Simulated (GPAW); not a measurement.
# NaH: what the settings do to the optical spectrum, part 2 of 2

Aim: to see which settings the spectrum of NaH depends on, and what each costs.

GPAW 26.7.0; DFT, revPBE, plane-wave PAW (GPAW data sets), scalar-relativistic, RPA, optical limit.

So far, electronic dielectric constant ε∞, mean over x, y and z (by symmetry where fewer were run): step 4 (dielectric function, RPA) 2.70.

**8. Scissors of 1 eV**

A scissors shift moves all empty bands up rigidly, as a cheap stand-in for the quasiparticle correction.

File df.py:

```python
from gpaw.response.df import DielectricFunction

df = DielectricFunction('full.gpw', frequencies={'type': 'nonlinear', 'domega0': 0.03, 'omega2': 8},
                        ecut=30,
                        eta=0.1,
                        nbands=21,
                        eshift=1,
                        txt='df.txt')
for direction in ['x']:
    df.get_dielectric_function(xc='RPA', direction=direction, filename=f'df_{direction}.csv')
```

Launch:

```bash
$ OMP_NUM_THREADS=1 python df.py
```

Numbers of over 12 decimals in the logs are rounded to 6 here.

Output:

```text
Using integrator: PointIntegrator
NonLinearFrequencyDescriptor(from 0.000 to 66.562 eV, 500 points)
Nonperiodic BCs:  [False False False]
Using integrator: PointIntegrator
NonLinearFrequencyDescriptor(from 0.000 to 66.562 eV, 500 points)
Nonperiodic BCs:  [False False False]

Calculating chi0 body with:
    Ground state adapter containing:
    Number of spins: 1
    Number of kpoints: 1728
    Number of irreducible kpoints: 72
    Number of completely occupied states: 4
    Number of partially occupied states: 4

    Linear response parametrization:
    q_c: [0.0, 0.0, 0.0]
[...]
Calculating chi0 optical extensions with:
    Ground state adapter containing:
    Number of spins: 1
    Number of kpoints: 1728
    Number of irreducible kpoints: 72
    Number of completely occupied states: 4
    Number of partially occupied states: 4

    Linear response parametrization:
    Number of frequency points: 500
    Planewave cutoff: 30.0
    Number of bands: 21
    Number of planewaves: 15
    Broadening (eta): 0.1
Integrating chi0 head and wings.

Symmetries of q_c:
    Direct symmetries (Uq -> q): 48
    Indirect symmetries (TUq -> q): 0
In total 48 allowed symmetries.

72 groups of equivalent kpoints. 95.833333% reduction.

Integral kind: spectral function wings
```

The job ended after 4.5 s (1 thread of Intel Xeon Platinum 8488C (Sapphire Rapids), shared host; peak memory 0.18 GiB).

Read-outs, printed or worked out from the files:

- electronic dielectric constant ε∞, mean over x, y and z (by symmetry where fewer were run): 2.486
- main peak of Im epsilon, first axis: 6.715 eV
- centre of weight of the strongest loss peak in the window: 11.97 eV

The Im ε has structure finer than the step of the table below, so its rows give means over 1 eV, whole bins alone (the curve runs from 0 to 29.9 eV). Peaks (eV: height): base run 5.7: 8.76, 6.8: 4.21, 7.7: 2.49; scissors of 1 eV 6.7: 8.77, 7.8: 4.18, 8.7: 2.53.

The runs together. Table of Im ε by photon energy; means over each step:

```
photon energy (eV)  base run  scissors of 1 eV
                 1   0.00942           0.00578
                 2    0.0231            0.0133
                 3    0.0525            0.0259
                 4     0.182            0.0547
                 5      3.39             0.184
                 6      5.59              3.40
                 7      2.48              5.63
                 8      1.47              2.50
                 9     0.895              1.49
                10     0.634             0.907
                11     0.549             0.643
                12     0.449             0.557
                13     0.338             0.457
                14     0.283             0.344
                15     0.235             0.288
                16     0.159             0.239
                17     0.135             0.163
                18     0.102             0.138
                19    0.0722             0.104
                20    0.0736            0.0740
                21     0.112            0.0752
                22     0.126             0.114
                23    0.0950             0.129
                24    0.0903            0.0968
                25    0.0636            0.0918
                26    0.0794            0.0651
                27     0.119            0.0802
                28     0.117             0.119
                29    0.0901             0.117
```

ε∞ goes from 2.70 to 2.49, the main peak goes from 5.72 to 6.71 eV and the centre of weight of the strongest loss peak goes from 10.7 to 12.0 eV, at about the same cost with the bands' step included (this step alone took 4.5 s, against 5 s).

**9. Fewer bands**

Transitions reach only as high as the empty bands summed, and the bands left out also lower the static response.

df.py: that of step 8 with these lines changed.

```diff
@@ -5,4 +5,3 @@
                         eta=0.1,
-                        nbands=21,
-                        eshift=1,
+                        nbands=9,
                         txt='df.txt')
```

Launch:

```bash
$ OMP_NUM_THREADS=1 python df.py
```

Output:

```text
Using integrator: PointIntegrator
NonLinearFrequencyDescriptor(from 0.000 to 40.525 eV, 437 points)
Nonperiodic BCs:  [False False False]
Using integrator: PointIntegrator
NonLinearFrequencyDescriptor(from 0.000 to 40.525 eV, 437 points)
Nonperiodic BCs:  [False False False]

Calculating chi0 body with:
    Ground state adapter containing:
    Number of spins: 1
    Number of kpoints: 1728
    Number of irreducible kpoints: 72
    Number of completely occupied states: 4
    Number of partially occupied states: 4

    Linear response parametrization:
    q_c: [0.0, 0.0, 0.0]
[...]
Calculating chi0 optical extensions with:
    Ground state adapter containing:
    Number of spins: 1
    Number of kpoints: 1728
    Number of irreducible kpoints: 72
    Number of completely occupied states: 4
    Number of partially occupied states: 4

    Linear response parametrization:
    Number of frequency points: 437
    Planewave cutoff: 30.0
    Number of bands: 9
    Number of planewaves: 15
    Broadening (eta): 0.1
Integrating chi0 head and wings.

Symmetries of q_c:
    Direct symmetries (Uq -> q): 48
    Indirect symmetries (TUq -> q): 0
In total 48 allowed symmetries.

72 groups of equivalent kpoints. 95.833333% reduction.

Integral kind: spectral function wings
```

It took 3.8 s on 1 thread; peak memory 0.17 GiB.

This step gave:

```
electronic dielectric constant ε∞, mean over x, y and z (by symmetry where fewer were run) : 2.663
main peak of Im epsilon, first axis                                                        : 5.722 eV
```

The runs together. The Im ε by photon energy; read off at these points:

```
photon energy (eV)  base run  fewer bands
               0.0         0            0
               1.0   0.00926      0.00912
               2.0    0.0226       0.0222
               3.0    0.0503       0.0493
               4.0     0.151        0.147
               5.0      3.23         3.10
               5.7      8.62         8.43
               6.0      4.75         4.78
               6.2      5.31         5.35
               6.8      4.00         4.10
               7.0      1.95         2.02
               7.7      2.46         2.54
               8.0     0.923        0.955
               9.0     0.988         1.01
              10.0     0.646        0.674
              11.0     0.683        0.724
              12.0     0.539            -
              13.0     0.403            -
              14.0     0.270            -
              15.0     0.256            -
              16.0     0.152            -
              17.0     0.151            -
              18.0     0.111            -
              19.0    0.0554            -
              20.0    0.0526            -
              21.0    0.0984            -
              22.0     0.119            -
              23.0     0.112            -
              24.0    0.0763            -
              25.0    0.0626            -
              26.0    0.0693            -
              27.0     0.121            -
              28.0     0.116            -
              29.0    0.0821            -
```

ε∞ goes from 2.70 to 2.66 and the main peak stays at 5.72 eV, at about the same cost with the bands' step included (this step alone took 3.8 s, against 5 s).

The most distinct maxima of the Im ε (base run) lie at 5.7, 6.8 and 7.7 eV, the highest at 5.71 eV. 

**10. Cost and result**

Missteps, static runs and runs along another axis are left out of this table.

Times include the step that made the bands; memory is that of the last step alone.

Times are for 1 thread of Intel Xeon Platinum 8488C (Sapphire Rapids), shared host. The series side by side:

```
no.                                     run  electronic dielectric constant ε∞, mean over x, y and z (by symmetry where fewer were run)  main peak of Im epsilon, first axis (eV)  time  memory (GiB)
  1                dielectric function, RPA                                                                                       2.701                                     5.715  26 s          0.18
  2  bootstrap kernel with scissors of 2 eV                                                                                       2.952                                     6.484  26 s          0.17
  3              local-field cutoff, 100 eV                                                                                       2.691                                     5.716  27 s          0.25
  4                        scissors of 1 eV                                                                                       2.486                                     6.715  26 s          0.18
  5                             fewer bands                                                                                       2.663                                     5.722  25 s          0.17
```

**11. Results**

| Quantity | Value |
| --- | --- |
| electronic dielectric constant ε∞, mean over x, y and z (by symmetry where fewer were run) (RPA) | 2.70 |
| main peak of Im epsilon, first axis | 5.72 eV |
| centre of weight of the strongest loss peak in the window, first axis | 10.7 eV |

ε∞, missteps apart, moves most in “bootstrap kernel with scissors of 2 eV” (+9 %), “scissors of 1 eV” (-8 %) and “fewer bands” (-1 %). It changes by under 1 % in “local-field cutoff, 100 eV”. On the mesh the gap is 3.90 eV and the least direct gap 4.72 eV, so on this mesh the band edges lie at different points. Across the runs of step 10 the electronic dielectric constant ε∞, mean over x, y and z (by symmetry where fewer were run) runs from 2.49 (scissors of 1 eV) to 2.95 (bootstrap kernel with scissors of 2 eV). In the base spectrum excitons and phonon-assisted transitions are missing; revPBE gaps are as a rule too small, which pulls the onset down and ε∞ up. Long-range and bootstrap kernels model the attraction of electron and hole only roughly. The sum runs over mesh points, so small or evenly spaced maxima can still be ripples of the mesh.

[Machine, clock and banner lines and Python warnings are left out of the logs.]

[Logs are printed without paths, hosts, clocks, repeated set-up lines and the standing remarks that a program may print on its own settings, such as how far it seeks lower states.]

[Hosts, paths, dates, database ids (printed as entryN), source tags and the programs' standing remarks are cut or masked in the printed files.]
